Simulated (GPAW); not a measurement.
# Calculated records

Quasiparticle gap of KF (Pm-3m) in GPAW. It takes space group Pm-3m (No. 221, cubic). Conventional cell: a = 3.259 Å, b = 3.259 Å, c = 3.259 Å, α = 90.00°, β = 90.00°, γ = 90.00°. Nearest to K lie 8 F at 2.82 Å. Nearest to F lie 8 K at 2.82 Å. Farther neighbours and most contacts between anions are not listed. The calculation used DFT, LDA, plane waves, PAW (and 1 further level or step) in GPAW 26.7.0, with cutoff 600 eV, GPAW PAW setups 1.2.1 data release, 4×4×4 k-mesh, nbands 119 in one of its runs. The LDA gap is 5.92 eV, indirect. The G0W0 gap on the mesh is 9.61 eV, the GW settings are 4×4×4 mesh, 109 bands, screening to 125 eV, Godby-Needs plasmon pole and the known limits are not at the basis limit; coarse k mesh. It took 4 runs, 36 s in all on 4 MPI ranks of Arm Neoverse V1, shared host (the runs of this entry). G0W0 moves the gap on the mesh from 5.92 eV to 9.61 eV (+3.69 eV), with Z of 0.80 and 0.89 at the edges. Only 2 of the mesh's irreducible points were corrected, so a valley elsewhere could overtake. The cell and positions are those that the Materials Project relaxed with its own functionals (PBE, PBE+U or r2SCAN), kept fixed. This is not the form that KF usually takes at ambient conditions. Bands and cutoff are finite, so the gap is not at the basis limit. The miss can reach some tenths of an eV and take either sign; the mesh is an error of its own. The 4×4×4 mesh is coarse for this cell, which bears on the long-range parts of exchange and screening.

```
K F
1.0
     3.25895    0.00000    0.00000
     0.00000    3.25895    0.00000
     0.00000    0.00000    3.25895
K F
1 1
Direct
  0.00000 0.00000 0.00000
  0.50000 0.50000 0.50000
```

[Paths, hosts, dates, memory and timing lines, banners, echoed tables and standing remarks are left out of the program output.]

[Logs are printed without paths, hosts, clocks, repeated set-up lines and the standing remarks that a program may print on its own settings, such as how far it seeks lower states.]

[Runs of the session that timed out or met a known fault of the program may be left out.]

[Hosts, paths, dates, database ids (printed as entryN), source tags and the programs' standing remarks are cut or masked in the printed files.]
